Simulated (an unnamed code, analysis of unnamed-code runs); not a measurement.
**Li2ZnCl4 (Fd-3m): Li_Zn, q = 0**

Aim: the structure, spin and electronic states of Li_Zn in Li2ZnCl4 (Fd-3m) with charge 0. The model is a cell of 56 host atoms with 1 Zn taken out and 1 Li put in.

Main program and level: unnamed code; plane-wave PAW DFT, PBEsol; relaxation and single points of a defect supercell.

## Step 1: Starting point

The cell holds 56 atoms: 17 Li, 7 Zn and 32 Cl. Its edges and angles: a = 10.232 Å, b = 10.232 Å, c = 10.232 Å, α = 90.0°, β = 90.0°, γ = 90.0°. It derives from Li2ZnCl4 (space group Fd-3m). Nearest the centre at fractional (0.250, 0.250, 0.250): Li21 at 0.00 Å, Cl33 at 2.28 Å, Cl49 at 2.28 Å, Cl25 at 2.28 Å, Cl53 at 2.28 Å, Li11 at 4.24 Å, Li6 at 4.24 Å, Li15 at 4.24 Å.

The host's dielectric constants go in as inputs: 3.24 for the electrons alone, 8.04 with the ions, from a response run on this crystal (DFPT, PBEsol) at that run's own cell.

The cell's shortest repeat is 10.2 Å.

The run is spin-polarised, with the moment locked to 1 μB.

## Step 2: Geometry, PBEsol

Random displacements of about 0.05 Å break the site symmetry at the start, so that the relaxation can reach a distorted minimum if there is one. Forces are taken at the zone centre alone. The electron count is odd, so at least one spin is unpaired; this run locks the moment at 1 μB.

File q0_M1.relax_smeared/input.yaml:

```yaml
crystal:
  lattice:
    - [10.23227833, 0.0, 0.0]
    - [0.0, 10.23227833, 0.0]
    - [0.0, 0.0, 10.23227833]
  atoms:
    - { symbol: Li, position: [0.375, 0.375, 0.625] }
    - { symbol: Li, position: [0.375, 0.875, 0.125] }
    - { symbol: Li, position: [0.875, 0.375, 0.125] }
    - { symbol: Li, position: [0.875, 0.875, 0.625] }
    - { symbol: Li, position: [0.375, 0.125, 0.875] }
    - { symbol: Li, position: [0.375, 0.625, 0.375] }
    - { symbol: Li, position: [0.875, 0.125, 0.375] }
    - { symbol: Li, position: [0.875, 0.625, 0.875] }
    - { symbol: Li, position: [0.125, 0.125, 0.625] }
    - { symbol: Li, position: [0.125, 0.625, 0.125] }
    - { symbol: Li, position: [0.625, 0.125, 0.125] }
    - { symbol: Li, position: [0.625, 0.625, 0.625] }
    - { symbol: Li, position: [0.125, 0.375, 0.875] }
    - { symbol: Li, position: [0.125, 0.875, 0.375] }
    - { symbol: Li, position: [0.625, 0.375, 0.375] }
    - { symbol: Li, position: [0.625, 0.875, 0.875] }
    - { symbol: Zn, position: [0.0, 0.0, 0.0] }
    - { symbol: Zn, position: [0.0, 0.5, 0.5] }
    - { symbol: Zn, position: [0.5, 0.0, 0.5] }
    - { symbol: Zn, position: [0.5, 0.5, 0.0] }
    - { symbol: Li, position: [0.25, 0.25, 0.25] }
    - { symbol: Zn, position: [0.25, 0.75, 0.75] }
    - { symbol: Zn, position: [0.75, 0.25, 0.75] }
    - { symbol: Zn, position: [0.75, 0.75, 0.25] }
    - { symbol: Cl, position: [0.37837204, 0.12162796, 0.12162796] }
    - { symbol: Cl, position: [0.37837204, 0.62162796, 0.62162796] }
    - { symbol: Cl, position: [0.87837204, 0.12162796, 0.62162796] }
    - { symbol: Cl, position: [0.87837204, 0.62162796, 0.12162796] }
    - { symbol: Cl, position: [0.37162796, 0.37162796, 0.87162796] }
    - { symbol: Cl, position: [0.37162796, 0.87162796, 0.37162796] }
    - { symbol: Cl, position: [0.87162796, 0.37162796, 0.37162796] }
    - { symbol: Cl, position: [0.87162796, 0.87162796, 0.87162796] }
    - { symbol: Cl, position: [0.37837204, 0.37837204, 0.37837204] }
    - { symbol: Cl, position: [0.37837204, 0.87837204, 0.87837204] }
    - { symbol: Cl, position: [0.87837204, 0.37837204, 0.87837204] }
    - { symbol: Cl, position: [0.87837204, 0.87837204, 0.37837204] }
    - { symbol: Cl, position: [0.37162796, 0.12837204, 0.62837204] }
    - { symbol: Cl, position: [0.37162796, 0.62837204, 0.12837204] }
    - { symbol: Cl, position: [0.87162796, 0.12837204, 0.12837204] }
    - { symbol: Cl, position: [0.87162796, 0.62837204, 0.62837204] }
    - { symbol: Cl, position: [0.12837204, 0.37162796, 0.62837204] }
    - { symbol: Cl, position: [0.12837204, 0.87162796, 0.12837204] }
    - { symbol: Cl, position: [0.62837204, 0.37162796, 0.12837204] }
    - { symbol: Cl, position: [0.62837204, 0.87162796, 0.62837204] }
    - { symbol: Cl, position: [0.12837204, 0.12837204, 0.87162796] }
    - { symbol: Cl, position: [0.12837204, 0.62837204, 0.37162796] }
    - { symbol: Cl, position: [0.62837204, 0.12837204, 0.37162796] }
    - { symbol: Cl, position: [0.62837204, 0.62837204, 0.87162796] }
    - { symbol: Cl, position: [0.12162796, 0.37837204, 0.12162796] }
    - { symbol: Cl, position: [0.12162796, 0.87837204, 0.62162796] }
    - { symbol: Cl, position: [0.62162796, 0.37837204, 0.62162796] }
    - { symbol: Cl, position: [0.62162796, 0.87837204, 0.12162796] }
    - { symbol: Cl, position: [0.12162796, 0.12162796, 0.37837204] }
    - { symbol: Cl, position: [0.12162796, 0.62162796, 0.87837204] }
    - { symbol: Cl, position: [0.62162796, 0.12162796, 0.87837204] }
    - { symbol: Cl, position: [0.62162796, 0.62162796, 0.37837204] }
  host:
    repeats: [1, 1, 1]
    atoms:
      - { symbol: Li, position: [0.375, 0.375, 0.625] }
      - { symbol: Li, position: [0.375, 0.875, 0.125] }
      # ... 54 more atoms of the perfect host
basis:
  ecutwfc: 420
  xc_grid: 2
hamiltonian:
  xc: pbesol
  pseudopotentials: { kind: paw, paw: { folder: soft_1 }, xc_functional: pbe }
kpoints:
  mp_grid: { grid: [1, 1, 1] }
magnetization:
  spin_polarized: true
  initial_magnetization: 1
  spin_locking: { lock_magnetization: hard }
scf:
  occupations: { method: fermi_dirac, width: 0.01 }
  max_iter: 100
output:
  forces: true
  charged_corrections:
    epsilon: 3.24
    static_epsilon: 8.04
    defect_position: [0.25, 0.25, 0.25]
relax:
  f_tol: 0.01
  max_steps: 80
  random_displacement: { amplitude: 0.05, seed: 6398 }
checkpoint:
  write: "../q0_M1.relax_smeared.run"
  compress: false
  write_wavefunctions: true
  write_every: 100000
```

Run with:

```sh
$ dft run input.yaml --threads 4 --pin off --max-ram 7536MiB --backend cpu --events-out ev --progress --plain --runs-dir out
```

Numbers of over 12 decimals in the logs are rounded to 6 here.

What it wrote:

```text
[... repeated set-up lines and file paths are left out, and long positions are rounded to six places ...]
Engine: dft, aarch64-unknown-linux-gnu
Pseudopotentials: kind: paw
Pseudopotential: Li, paw, valence charge 3, recommended cutoff 420 eV (normal), soft_1/Li.paw
Pseudopotential: Zn, paw, valence charge 12, recommended cutoff 420 eV (normal), soft_1/Zn.paw
Pseudopotential: Cl, paw, valence charge 7, recommended cutoff 420 eV (normal), soft_1/Cl.paw
Functional definition: PBEsol
  exchange = pbesol_x
  correlation = pbesol_c
Crystal: 56 atoms, lattice volume = 1071.315 Å³
Basis set: ecut = 420 eV, 20863 PW (Γ), exchange–correlation on 144×144×144 points (8 copies of the dense FFT grid, shifted against one another)
Bands: 236, of which v1, the nominal top of the filled ones, is band 180 counted from 1 (179 counted from 0)
Symmetry: 1 space group operations
k-points: 1
Non-local potential: Li, projectors of the file, l = 0: 3, l = 1: 2, l = 2: 1
Non-local potential: Zn, projectors of the file, l = 0: 2, l = 1: 2, l = 2: 3, l = 3: 1
Non-local potential: Cl, projectors of the file, l = 0: 2, l = 1: 2, l = 2: 1
PAW form: soft (Blöchl's): semilocal exchange-correlation on the pseudo side does not see the compensation charge
PAW frozen core: Zn, regenerated for the run's functional, and the local potential with it (the file was generated under x = pbe(κ = 0.804, μ = 0.219515), c = pbe(β = 0.066725))
PAW frozen core: Cl, regenerated for the run's functional, and the local potential with it (the file was generated under x = pbe(κ = 0.804, μ = 0.219515), c = pbe(β = 0.066725))
PAW one-centre angular grid: Li, 110 points (default); XC on 64 Gauss nodes
PAW one-centre angular grid: Zn, 590 points (default); XC on 64 Gauss nodes
PAW one-centre angular grid: Cl, 110 points (default); XC on 64 Gauss nodes
Initial density: superposition of atomic densities (chi_scale 0.1, normalization cell, long waves kept (reshape's long-wave potential 0.30 eV rms))
Starting moments: Σ|m| = 1 μB on 56 of 56 sites
Initial wavefunctions: pseudopotential atomic-orbital guess
Functional: x = pbesol(κ = 0.804, μ = 0.123457), c = pbesol(β = 0.046)
SCF iter   1: F=—  HF=-60463.585552 eV  |F-HF|=—  |Δ(HF+E_count)|=         —  Δρ=4.19e-2 (↑4.00e-2 ↓4.19e-2)  dr2=4.59e1  dr2_m=7.19e-2  M=1.000 μB ∫|m|=1.010 μB  β_m=0.30  ethr=3.10e-3  ⟨swp⟩=7.0  Hψ=2262  notcnv=0  defer=86
preconditioner: auto → Kerker (q_TF=auto, 2.274 Å⁻¹)  [metal: Δε(μ)=0.019 eV  Ē_g=13.596 eV  σ=0.010 eV  W_gap=0.43  n_scr=202 (ndim 8)  ℏωp=20.5 eV  f_vac=0.000  D(μ)=50.86/eV (n_scr^D=460)]
spin=Collinear: Kerker preconditioning applied to the charge; magnetization (m = ρ↑ − ρ↓) channel mixes plain (no charge-response kernel on spin).
SCF iter   2: F=—  HF=-60452.350580 eV  |F-HF|=—  |Δ(HF+E_count)|=    1.12e1  Δρ=2.22e-2 (↑2.07e-2 ↓2.22e-2)  dr2=1.57e1  dr2_m=4.03e-2  M=1.000 μB ∫|m|=1.015 μB  β_m=0.44  ethr=3.10e-3  ⟨swp⟩=3.0  Hψ=830  notcnv=0  defer=98
SCF iter   3: F=—  HF=-60447.578914 eV  |F-HF|=—  |Δ(HF+E_count)|=    4.77e0  Δρ=9.31e-3 (↑5.56e-3 ↓9.31e-3)  dr2=3.57e0  dr2_m=1.25e-1  M=1.000 μB ∫|m|=1.054 μB  β_m=0.51  ethr=3.10e-3  ⟨swp⟩=3.0  Hψ=660  notcnv=0  defer=98
SCF iter   4: F=—  HF=-60447.170696 eV  |F-HF|=—  |Δ(HF+E_count)|=   4.08e-1  Δρ=5.78e-3 (↑3.06e-3 ↓5.78e-3)  dr2=1.27e0  dr2_m=5.80e-2  M=1.000 μB ∫|m|=1.048 μB  β_m=0.56  ethr=9.95e-4  ⟨swp⟩=2.0  Hψ=824  notcnv=0  defer=98
SCF iter   5: F=—  HF=-60447.253075 eV  |F-HF|=—  |Δ(HF+E_count)|=   8.24e-2  Δρ=4.83e-3 (↑2.65e-3 ↓4.83e-3)  dr2=7.11e-1  dr2_m=3.83e-2  M=1.000 μB ∫|m|=1.043 μB  β_m=0.67  ethr=3.53e-4  ⟨swp⟩=2.0  Hψ=824  notcnv=0  defer=98
SCF iter   6: F=—  HF=-60447.302814 eV  |F-HF|=—  |Δ(HF+E_count)|=   4.97e-2  Δρ=2.79e-3 (↑1.88e-3 ↓2.79e-3)  dr2=2.56e-1  dr2_m=9.49e-3  M=1.000 μB ∫|m|=1.035 μB  β_m=0.75  ethr=1.98e-4  ⟨swp⟩=2.0  Hψ=658  notcnv=0  defer=98
SCF iter   7: F=—  HF=-60447.326076 eV  |F-HF|=—  |Δ(HF+E_count)|=   2.33e-2  Δρ=3.78e-3 (↑7.42e-4 ↓3.78e-3)  dr2=4.79e-1  dr2_m=3.08e-2  M=1.000 μB ∫|m|=1.049 μB  β_m=0.59  ethr=7.13e-5  ⟨swp⟩=3.0  Hψ=671  notcnv=0  defer=98
SCF iter   8: F=—  HF=-60447.298842 eV  |F-HF|=—  |Δ(HF+E_count)|=   2.72e-2  Δρ=2.13e-3 (↑5.44e-4 ↓2.13e-3)  dr2=1.40e-1  dr2_m=1.04e-2  M=1.000 μB ∫|m|=1.040 μB  β_m=0.69  ethr=7.13e-5  ⟨swp⟩=2.0  Hψ=687  notcnv=0  defer=98
SCF iter   9: F=—  HF=-60447.300762 eV  |F-HF|=—  |Δ(HF+E_count)|=   1.92e-3  Δρ=9.71e-4 (↑2.04e-4 ↓9.71e-4)  dr2=2.75e-2  dr2_m=2.22e-3  M=1.000 μB ∫|m|=1.035 μB  β_m=0.72  ethr=3.89e-5  ⟨swp⟩=2.0  Hψ=529  notcnv=0  defer=98
SCF iter  10: F=—  HF=-60447.301814 eV  |F-HF|=—  |Δ(HF+E_count)|=   1.05e-3  Δρ=5.74e-4 (↑9.43e-5 ↓5.74e-4)  dr2=9.33e-3  dr2_m=7.88e-4  M=1.000 μB ∫|m|=1.036 μB  β_m=0.73  ethr=7.65e-6  ⟨swp⟩=2.0  Hψ=396  notcnv=0  defer=98
SCF iter  11: F=—  HF=-60447.301643 eV  |F-HF|=—  |Δ(HF+E_count)|=   1.71e-4  Δρ=2.62e-4 (↑7.37e-5 ↓2.62e-4)  dr2=1.94e-3  dr2_m=1.45e-4  M=1.000 μB ∫|m|=1.036 μB  β_m=0.64  ethr=2.60e-6  ⟨swp⟩=2.0  Hψ=515  notcnv=0  defer=98
SCF iter  12: F=—  HF=-60447.302511 eV  |F-HF|=—  |Δ(HF+E_count)|=   8.68e-4  Δρ=6.25e-5 (↑2.47e-5 ↓6.25e-5)  dr2=1.06e-4  dr2_m=8.71e-6  M=1.000 μB ∫|m|=1.036 μB  β_m=0.64  ethr=5.41e-7  ⟨swp⟩=2.0  Hψ=642  notcnv=0  defer=98
SCF iter  13: F=—  HF=-60447.302520 eV  |F-HF|=—  |Δ(HF+E_count)|=   8.28e-6  Δρ=3.36e-5 (↑1.16e-5 ↓3.36e-5)  dr2=3.39e-5  dr2_m=2.71e-6  M=1.000 μB ∫|m|=1.036 μB  β_m=0.66  ethr=2.96e-8  ⟨swp⟩=2.0  Hψ=643  notcnv=0  defer=98
SCF iter  14: F=—  HF=-60447.302523 eV  |F-HF|=—  |Δ(HF+E_count)|=   3.77e-6  Δρ=2.61e-5 (↑5.26e-6 ↓2.61e-5)  dr2=2.07e-5  dr2_m=1.60e-6  M=1.000 μB ∫|m|=1.036 μB  β_m=0.54  ethr=9.44e-9  ⟨swp⟩=2.0  Hψ=621  notcnv=0  defer=98
SCF iter  15: F=—  HF=-60447.302523 eV  |F-HF|=—  |Δ(HF+E_count)|=   4.98e-7  Δρ=9.76e-6 (↑3.04e-6 ↓9.76e-6)  dr2=3.47e-6  dr2_m=2.30e-7  M=1.000 μB ∫|m|=1.036 μB  β_m=0.49  ethr=5.76e-9  ⟨swp⟩=2.0  Hψ=512  notcnv=0  defer=98
SCF iter  16: F=—  HF=-60447.302523 eV  |F-HF|=—  |Δ(HF+E_count)|=   2.90e-7  Δρ=2.53e-6 (↑1.98e-6 ↓2.53e-6)  dr2=2.21e-7  dr2_m=1.22e-8  M=1.000 μB ∫|m|=1.036 μB  β_m=0.52  ethr=6.96e-10  ⟨swp⟩=3.0  Hψ=1105  notcnv=0
SCF iter  17: F=-60447.302523 eV  HF=-60447.302523 eV  |F-HF|=1.05e-8  |Δ(HF+E_count)|=   1.19e-7  Δρ=1.40e-6 (↑8.10e-7 ↓1.40e-6)  dr2=7.71e-8  dr2_m=4.12e-9  M=1.000 μB ∫|m|=1.036 μB  ethr=6.14e-11  ⟨swp⟩=3.0  Hψ=988  notcnv=0
SCF 1 converged in 17 iterations: F = -60447.302523 eV  dr2 = 7.71e-8
  greatest PAW one-centre occupation: 1.000 electrons in one spin orbital (limit 2), on the Li atom at site 20 (counted from 0), in its partial waves of l = 0
relax step   1: F+E_penalty+E_count = -60447.30252332 eV  Δ(F+E_penalty+E_count) = +0.000e0 eV  max|allowed force component| = 4.926e-1 eV/Å  Δτ_max = 0.0000 Å  (17 SCF iters, dr2 threshold 2.50e-6 eV, accepted)
[... the SCF cycles and remarks between the steps are left out from here to the last step ...]
relax step   2: F+E_penalty+E_count = -60447.57168968 eV  Δ(F+E_penalty+E_count) = -2.692e-1 eV  max|allowed force component| = 3.249e-1 eV/Å  Δτ_max = 0.1327 Å  (8 SCF iters, dr2 threshold 1.52e-5 eV, accepted)
relax step   3: F+E_penalty+E_count = -60447.68598533 eV  Δ(F+E_penalty+E_count) = -1.143e-1 eV  max|allowed force component| = 2.248e-2 eV/Å  Δτ_max = 0.0949 Å  (9 SCF iters, dr2 threshold 6.60e-6 eV, accepted)
SCF iter   1: F=—  HF=-60447.687056 eV  |F-HF|=—  |Δ(HF+E_count)|=         —  Δρ=4.01e-4 (↑3.26e-4 ↓4.01e-4)  dr2=3.94e-3  dr2_m=9.37e-5  M=1.000 μB ∫|m|=1.040 μB  β_m=0.30  ethr=1.97e-5  ⟨swp⟩=7.0  Hψ=1430  notcnv=0  defer=98
SCF iter   2: F=—  HF=-60447.686680 eV  |F-HF|=—  |Δ(HF+E_count)|=   3.76e-4  Δρ=2.66e-4 (↑2.32e-4 ↓2.66e-4)  dr2=1.63e-3  dr2_m=2.53e-5  M=1.000 μB ∫|m|=1.039 μB  β_m=0.56  ethr=1.10e-6  ⟨swp⟩=1.0  Hψ=544  notcnv=0  defer=98
SCF iter   3: F=—  HF=-60447.686541 eV  |F-HF|=—  |Δ(HF+E_count)|=   1.40e-4  Δρ=8.33e-5 (↑5.41e-5 ↓8.33e-5)  dr2=2.21e-4  dr2_m=7.38e-6  M=1.000 μB ∫|m|=1.039 μB  β_m=0.53  ethr=4.53e-7  ⟨swp⟩=2.0  Hψ=636  notcnv=0  defer=98
SCF iter   4: F=—  HF=-60447.686504 eV  |F-HF|=—  |Δ(HF+E_count)|=   3.71e-5  Δρ=2.08e-5 (↑2.03e-5 ↓2.08e-5)  dr2=1.82e-5  dr2_m=1.75e-7  M=1.000 μB ∫|m|=1.039 μB  β_m=0.76  ethr=6.16e-8  ⟨swp⟩=2.0  Hψ=644  notcnv=0  defer=98
SCF iter   5: F=—  HF=-60447.687441 eV  |F-HF|=—  |Δ(HF+E_count)|=   9.37e-4  Δρ=9.21e-6 (↑7.41e-6 ↓9.21e-6)  dr2=3.41e-6  dr2_m=3.82e-8  M=1.000 μB ∫|m|=1.039 μB  β_m=0.68  ethr=5.08e-9  ⟨swp⟩=2.0  Hψ=660  notcnv=0  defer=98
SCF iter   6: F=—  HF=-60447.687440 eV  |F-HF|=—  |Δ(HF+E_count)|=   6.79e-7  Δρ=3.41e-6 (↑3.16e-6 ↓3.41e-6)  dr2=4.11e-7  dr2_m=2.76e-9  M=1.000 μB ∫|m|=1.039 μB  β_m=0.82  ethr=9.49e-10  ⟨swp⟩=2.0  Hψ=642  notcnv=0  defer=98
SCF iter   7: F=—  HF=-60447.687440 eV  |F-HF|=—  |Δ(HF+E_count)|=   1.11e-7  Δρ=2.98e-6 (↑2.68e-6 ↓2.98e-6)  dr2=2.16e-7  dr2_m=2.17e-9  M=1.000 μB ∫|m|=1.039 μB  β_m=0.66  ethr=2.79e-11  ⟨swp⟩=4.0  Hψ=1440  notcnv=0
SCF iter   8: F=-60447.687440 eV  HF=-60447.687440 eV  |F-HF|=4.41e-9  |Δ(HF+E_count)|=   7.26e-8  Δρ=6.11e-7 (↑5.60e-7 ↓6.11e-7)  dr2=1.53e-8  dr2_m=9.21e-11  M=1.000 μB ∫|m|=1.039 μB  ethr=2.79e-11  ⟨swp⟩=2.0  Hψ=1349  notcnv=0
SCF 4 converged in 8 iterations: F = -60447.687440 eV  dr2 = 1.53e-8
relax step   4: F+E_penalty+E_count = -60447.68744028 eV  Δ(F+E_penalty+E_count) = -1.455e-3 eV  max|allowed force component| = 4.959e-3 eV/Å  Δτ_max = 0.0162 Å  (8 SCF iters, accepted)
NSCF: frozen V_eff on 1 k-points
the band table was solved once a step of the walk had ended and its energy, with any forces and stress, was formed, with the checks that follow a solve (2549 applications of the Hamiltonian). They found nothing against the state; [...]
SCF converged after 8 iterations
Stability checked in part: among states of this total moment the steps that led to this state did not find it unstable. No probe was made; neither looks for a lower state of another moment (fixed_total_moment; see scf.lower_state_search)
Magnetization: 1.0000 μB (180.0000 up, 179.0000 down)
Absolute magnetization: 1.0400 μB (∫|ρ↑−ρ↓|, with the PAW one-centre terms)
Spin contamination: 0.0001 ħ² per cell (⟨S²⟩ above its minimum at these occupations)
Per-site moments (μB) at R_I (Å): [(0.000553536, 0.990857), (0.000561119, 0.990661), (0.000552083, 0.990645), [... 53 left out ...]
Free energy (F): -60447.687440 eV
Harris-Foulkes:  -60447.687440 eV  (|F-HF|=4.41e-9)
Internal energy: -60447.668351 eV  (E = F + TS)
E sigma→0 (E₀):  -60447.677896 eV
Entropy (-TS):   -0.019089 eV (-0.341 meV/atom)
Fermi energy:    2.045275 (↑ 4.125867, ↓ 2.045275) eV
--- Per-component energies (eV) ---
  E_band       = -2218.435281
  E_kinetic    = 6198.635617
  E_local      = -26255.655376  (includes V_loc(G=0)·N_el)
  E_nonlocal   = 6449.230685
  E_hartree    = 9499.959926
  E_xc         = -4100.119046
  E_vxc        = -4269.910260  (∫ρ·V_xc dr)
  E_paw        = -33951.188019  (= ΣΔE_a)
  E_vpaw       = -3340.664237  (= ΣTr[D̂ρ^β])
  E_aug_tail   = 0.006080  (compensation charges beyond the density's cutoff)
  E_ewald      = -18296.629540
  E_core_change = 8.091321  (= ΣΔE_core)
  E_smearing   = -0.019089  (= −TS)
  E_closure    = -0.000000  (closes the sum)
  Σ components = -60447.687440   (vs F -60447.687440, Δ=0.00e0)
--- Forces (eV/Å), atoms counted from 1 ---
  atom   1  Li    -0.00007955     0.00014939    -0.00245957
  atom   2  Li     0.00051714    -0.00051225    -0.00083893
  [... 4 atoms left out ...]
  atom   7  Li     0.00373948    -0.00021636    -0.00088291
  [... 6 atoms left out ...]
  atom  14  Li    -0.00188682     0.00365531    -0.00204753
  atom  15  Li    -0.00175077     0.00092678     0.00216008
  [... 5 atoms left out ...]
  atom  21  Li     0.00149439     0.00409347     0.00495863
  [... 3 atoms left out ...]
  atom  25  Cl     0.00026524    -0.00176788    -0.00184049
  [... 7 atoms left out ...]
  atom  33  Cl    -0.00148470    -0.00184861    -0.00372764
  [... 15 atoms left out ...]
  atom  49  Cl    -0.00035776    -0.00120530    -0.00107223
  [... 3 atoms left out ...]
  atom  53  Cl    -0.00155284    -0.00289940     0.00090117
  [... 3 atoms left out ...]
  max |Σ_I F_I| component: 2.85e-5 eV/Å
--- Band table (eV) ---
  k-point 0 ↑: bands = ["-40.9175", "-40.9166", "-40.9163", "-40.9156", [... 228 left out ...] "11.9252", "11.9255", "11.9267", "11.9603"]
  k-point 0 ↓: bands = ["-40.9176", "-40.9167", "-40.9164", "-40.9157", [... 228 left out ...] "11.9344", "11.9347", "11.9358", "11.9693"]
--- Relaxed structure (4 steps of the walk, 4 accepted, 0 SCFs on fresh bases) ---
  F+E_penalty+E_count = -60447.68744028 eV   max|allowed force component| = 4.959e-3 eV/Å
  atoms:
    - { symbol: Li, position: [0.374295, 0.375483, 0.617620] }
    - { symbol: Li, position: [0.374227, 0.883195, 0.125152] }
    [... 4 atoms left out ...]
    - { symbol: Li, position: [0.881644, 0.126005, 0.374612] }
    [... 6 atoms left out ...]
    - { symbol: Li, position: [0.124985, 0.882843, 0.374709] }
    - { symbol: Li, position: [0.617277, 0.375304, 0.374310] }
    [... 5 atoms left out ...]
    - { symbol: Li, position: [0.249523, 0.250534, 0.249508] }
    [... 3 atoms left out ...]
    - { symbol: Cl, position: [0.382989, 0.117575, 0.116364] }
    [... 7 atoms left out ...]
    - { symbol: Cl, position: [0.382879, 0.383949, 0.383175] }
    [... 15 atoms left out ...]
    - { symbol: Cl, position: [0.116287, 0.384066, 0.116474] }
    [... 3 atoms left out ...]
    - { symbol: Cl, position: [0.116234, 0.117502, 0.383021] }
    [... 3 atoms left out ...]
```

The job ended after 54 s (4 threads of Arm Neoverse V2, shared host; peak memory 1.7 GiB; 3.5 min of CPU time).

The steps of the relaxation:

| step | energy less that of the first step (eV) | largest force component (eV/Å) |
| --- | --- | --- |
| 1 | 0.0000 | 0.4926 |
| 2 | -0.2692 | 0.3249 |
| 3 | -0.3835 | 0.0225 |
| 4 | -0.3849 | 0.0050 |

The atoms that moved most (Å, from the sites as typed, ahead of the random displacement, the mean shift of all atoms taken out):

| atom | dx | dy | dz | length |
| --- | --- | --- | --- | --- |
| Cl33 | 0.050 | 0.050 | 0.052 | 0.088 |
| Cl25 | 0.052 | -0.049 | -0.051 | 0.088 |
| Cl49 | -0.050 | 0.051 | -0.050 | 0.087 |
| Cl53 | -0.051 | -0.050 | 0.050 | 0.087 |
| Li2 | -0.004 | 0.076 | 0.004 | 0.077 |
| Li6 | -0.005 | -0.076 | -0.004 | 0.076 |
| Li13 | 0.003 | -0.003 | 0.075 | 0.075 |
| Li3 | 0.075 | -0.003 | 0.003 | 0.075 |

The largest force component ends at 0.0050 eV/Å, within the tolerance of 0.01 eV/Å. The energy fell by 0.38 eV, counted from the randomly displaced start.

Neighbours of Li21 at the end:

| atom | distance (Å) |
| --- | --- |
| Cl25 | 2.361 |
| Cl49 | 2.362 |
| Cl53 | 2.362 |
| Cl33 | 2.366 |
| Li2 | 4.168 |
| Li13 | 4.171 |
| Li3 | 4.172 |
| Li5 | 4.172 |
| Li11 | 4.173 |
| Li6 | 4.173 |
| Li14 | 4.174 |
| Li15 | 4.174 |
| Li10 | 4.174 |
| Li7 | 4.175 |
| Li9 | 4.176 |
| Li1 | 4.178 |

(Part 1 of 2 ends here.)

[Logs are printed without paths, hosts, clocks, repeated set-up lines and the standing remarks that a program may print on its own settings, such as how far it seeks lower states.]

[Hosts, paths, dates, database ids (printed as entryN), source tags and the programs' standing remarks are cut or masked in the printed files.]

[A defect's name tells the site on which it was built; relaxed atoms can leave that site.]

[For some hosts the program warned that the k-mesh of the response run may be too coarse for force constants and the static dielectric constant; such warnings are not shown here.]
